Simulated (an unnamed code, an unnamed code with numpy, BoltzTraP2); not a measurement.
# Strain and the band edges of MgTe, part 2 of 2

Wanted: volume and shear deformation potentials of MgTe, with elastic constants from the same runs. The cell was relaxed beforehand at this level; its volume lies 5.3 % under that of the starting entry.

unnamed code; DFT LDA, scalar-relativistic, plane waves, PAW.

So far. Step 5 (Strained cell: uniform, -0.5 %): The pressure is 0.85 GPa. Step 5 (Strained cell: uniform, -0.5 %): The run ends at a pressure of 0.85 GPa.

### Step 8. Strained cell: along z, +0.5 %

A stretch along z gives the potentials and stresses for that axis.

The cell differs from the one that the last finished run ended in (a 4.116 → 4.137 Å, c 6.742 → 6.776 Å; other edges change by under 0.2 %).

File input.yaml:

```yaml
crystal:
  lattice:
    - [4.136788616, 0.0, 0.0]
    - [-2.068394308, 3.5825640315, 0.0]
    - [0.0, 0.0, 6.7760594195]
  atoms:
    - { symbol: Mg, position: [0.0, 0.0, 0.5] }
    - { symbol: Mg, position: [0.0, 0.0, 0.0] }
    - { symbol: Te, position: [0.3333333333, 0.6666666667, 0.25] }
    - { symbol: Te, position: [0.6666666667, 0.3333333333, 0.75] }
kpoints:
  mp_grid: { grid: [6, 6, 4] }
hamiltonian:
  xc: lda
scf:
  occupations: { method: gaussian, width: 0.01 }
  n_extra_bands: 7
output:
  forces: true
  stress: true
  eigenvalues: true
  eigenstates: { kpoints: [[0.333333333, 0.333333333, 0.0], [0.0, 0.0, 0.0]] }
  write_potential: true
  volumetric_format: npy
```

Run with:

```sh
> dft run input.yaml --threads 2 --pin off --max-ram 5120MiB --backend cpu --events-out ev --progress --plain --runs-dir out
```

Numbers of over 12 decimals in the logs are rounded to 6 here.

The program printed:

```text
[...]
Crystal: 4 atoms, lattice volume = 100.423 Å³
Basis set: ecut = 420 eV, 1967 PW (Γ)
Bands: 33, of which v1, the nominal top of the filled ones, is band 26 counted from 1 (25 counted from 0)
Symmetry: 24 space group operations
[...]
k-points: 21 of 144
[...]
k-point 0: bands = [... 22 lower, 7.4636, 7.9228, 7.9228, 8.0189, 10.0602, 11.0593, 13.1198, 13.4449, ... 3 higher]
  k-point 1: bands = [... 22 lower, 7.5342, 7.5342, 7.8612, 7.8612, 10.7431, 11.1057, 13.1622, 13.1622, ... 3 higher]
  k-point 2: bands = [... 22 lower, 7.7020, 7.7020, 7.7020, 7.7020, 11.1148, 11.1148, 13.0911, 13.0911, ... 3 higher]
  k-point 20: bands = [... 22 lower, 4.2258, 4.2258, 7.2743, 7.2743, 11.4182, 11.4182, 11.4220, 11.4220, ... 3 higher]
[key lines of the parts left out:]
SCF converged after 6 iterations
Free energy (F): -17461.044319 eV
Fermi energy:    8.413085 eV
P = ⅓ Tr σ = -0.2434 GPa (-2.434 kbar)
```

Wall time 2.8 s (2 threads of Arm Neoverse V1, shared host); peak memory 0.36 GiB.

From the run's Fermi level; bands 1 to 26 are filled. Levels at the listed points:

| k1 | k2 | k3 | band 24 (eV) | band 25 (eV) | band 26 (eV) | band 27 (eV) | band 28 (eV) | band 29 (eV) |
| --- | --- | --- | --- | --- | --- | --- | --- | --- |
| 0.3333 | 0.3333 | 0 | -3.312 | -2.687 | -2.687 | 0.3942 | 5.569 | 5.792 |
| 0 | 0 | 0 | -0.4902 | -0.4902 | -0.3942 | 1.647 | 2.646 | 4.707 |

At this level the gap is 0.79 eV on the k-mesh of the self-consistent run, which can miss the band edges.

### Step 9. Strained cell: along z, -0.5 %

The opposite sign, so that central differences cancel the even orders.

The cell differs from the one that the last finished run ended in (c 6.776 → 6.709 Å).

input.yaml: that of step 8 with these lines changed.

```diff
@@ -4,3 +4,3 @@
     - [-2.068394308, 3.5825640315, 0.0]
-    - [0.0, 0.0, 6.7760594195]
+    - [0.0, 0.0, 6.7086359427]
   atoms:
```

The program printed:

```text
[...]
Crystal: 4 atoms, lattice volume = 99.424 Å³
Basis set: ecut = 420 eV, 1943 PW (Γ)
Bands: 33, of which v1, the nominal top of the filled ones, is band 26 counted from 1 (25 counted from 0)
Symmetry: 24 space group operations
[...]
k-points: 21 of 144
[...]
k-point 0: bands = [... 22 lower, 7.5384, 8.0164, 8.0164, 8.2251, 10.2295, 11.1375, 13.3122, 13.5448, ... 3 higher]
  k-point 1: bands = [... 22 lower, 7.6122, 7.6122, 7.9527, 7.9527, 10.8745, 11.1890, 13.2469, 13.2469, ... 3 higher]
  k-point 2: bands = [... 22 lower, 7.7872, 7.7872, 7.7872, 7.7872, 11.2124, 11.2124, 13.1691, 13.1691, ... 3 higher]
  k-point 20: bands = [... 22 lower, 4.2962, 4.2962, 7.4350, 7.4350, 11.6129, 11.6129, 11.6312, 11.6312, ... 3 higher]
[key lines of the parts left out:]
SCF converged after 6 iterations
Free energy (F): -17461.044559 eV
Fermi energy:    8.592731 eV
P = ⅓ Tr σ = 0.2992 GPa (2.992 kbar)
```

Run time: 2.9 s. Hardware: 2 threads; peak memory 0.36 GiB.

From the run's Fermi level; bands 1 to 26 are filled. Levels at the listed points:

```csv
k1,k2,k3,band 24 (eV),band 25 (eV),band 26 (eV),band 27 (eV),band 28 (eV),band 29 (eV)
0.3333,0.3333,0,-3.381,-2.757,-2.757,0.3678,5.487,5.857
0,0,0,-0.5764,-0.5764,-0.3677,1.637,2.545,4.72
```

The run ends at a pressure of 0.30 GPa.

### Step 10. Deformation potentials

Levels of different cells share no zero. Differences between bands need none; single edges are taken against the potential at the nuclei and a deep semicore band.

This step: DFT LDA, scalar-relativistic, plane waves, PAW (unnamed code with numpy post-processing).

This step gave:

- conduction volume potential: 0.859 eV, from the deepest semicore band
- valence volume potential: 0.812 eV, from the deepest semicore band
- longitudinal constants: 87.6, 87.6, 101.7 GPa, along x, y and z of the run's Cartesian frame, ions relaxed
- modulus for uniform scaling (Voigt): 53.3 GPa
- bulk modulus: 53.3 GPa
- volume deformation potential of the gap: 0.047 eV, dE_gap/dlnV
- pressure coefficient of the gap: 1.1 meV/GPa

Central differences at +-0.005; hydro per unit volume strain; mean over a degenerate set; potential at the nuclei: smooth potential under a Gaussian of 0.2 Å, mean over atoms; neither reference gives absolute potentials. Deformation, by row:

```csv
strain,band,point,kx (Å⁻¹),ky (Å⁻¹),kz (Å⁻¹),"dE/d(strain), from the electrostatic potential at the nuclei (eV)",the same from the deepest semicore band (eV),lowest branch less the mean (eV),highest branch less the mean (eV)
hydro,conduction,K,-1.013,0,0,-0.49,0.859,-,-
hydro,valence,Γ,0,0,0,-0.537,0.812,-,-
xx,conduction,K,-1.013,0,0,0.388,1.552,-,-
xx,valence,Γ,0,0,0,2.963,4.128,-,-
zz,conduction,K,-1.013,0,0,-2.221,-0.519,-,-
zz,valence,Γ,0,0,0,-7.519,-5.816,-,-
```

One per cent more volume, by uniform scaling, moves the gap of 0.76 eV by +0 meV.

### Step 11. What came out

| Property | Result |
| --- | --- |
| conduction volume potential | 0.859 eV, from the deepest semicore band |
| valence volume potential | 0.812 eV, from the deepest semicore band |
| longitudinal constants | 87.6, 87.6, 101.7 GPa, along x, y and z of the run's Cartesian frame, ions relaxed |
| modulus for uniform scaling (Voigt) | 53.3 GPa |
| bulk modulus | 53.3 GPa |
| volume deformation potential of the gap | 0.047 eV, dE_gap/dlnV |
| pressure coefficient of the gap | 1.1 meV/GPa |

What this shows: The gap changes by 0.05 eV per unit of uniform volume strain, and by 1 meV per GPa of hydrostatic pressure. The gap hardly moves with uniform scaling of the cell. Differences between bands need no reference. Shifts of a single edge depend on the reference, and neither one used here is absolute. Spin–orbit coupling is left out, which can shift and split bands of the heavier elements. If the crystal is layered, the relaxed spacing and all that follows from it lack the dispersion forces that bind the layers. Below cubic symmetry pressure strains the axes unequally, so the pressure coefficient is built from the potentials along the axes and differs from −a/B.

[Launcher and loader lines and one remark on files are left out of these logs.]

[Logs are printed without paths, hosts, clocks, repeated set-up lines and the standing remarks that a program may print on its own settings, such as how far it seeks lower states.]

[Hosts, paths, dates, database ids (printed as entryN), source tags and the programs' standing remarks are cut or masked in the printed files.]
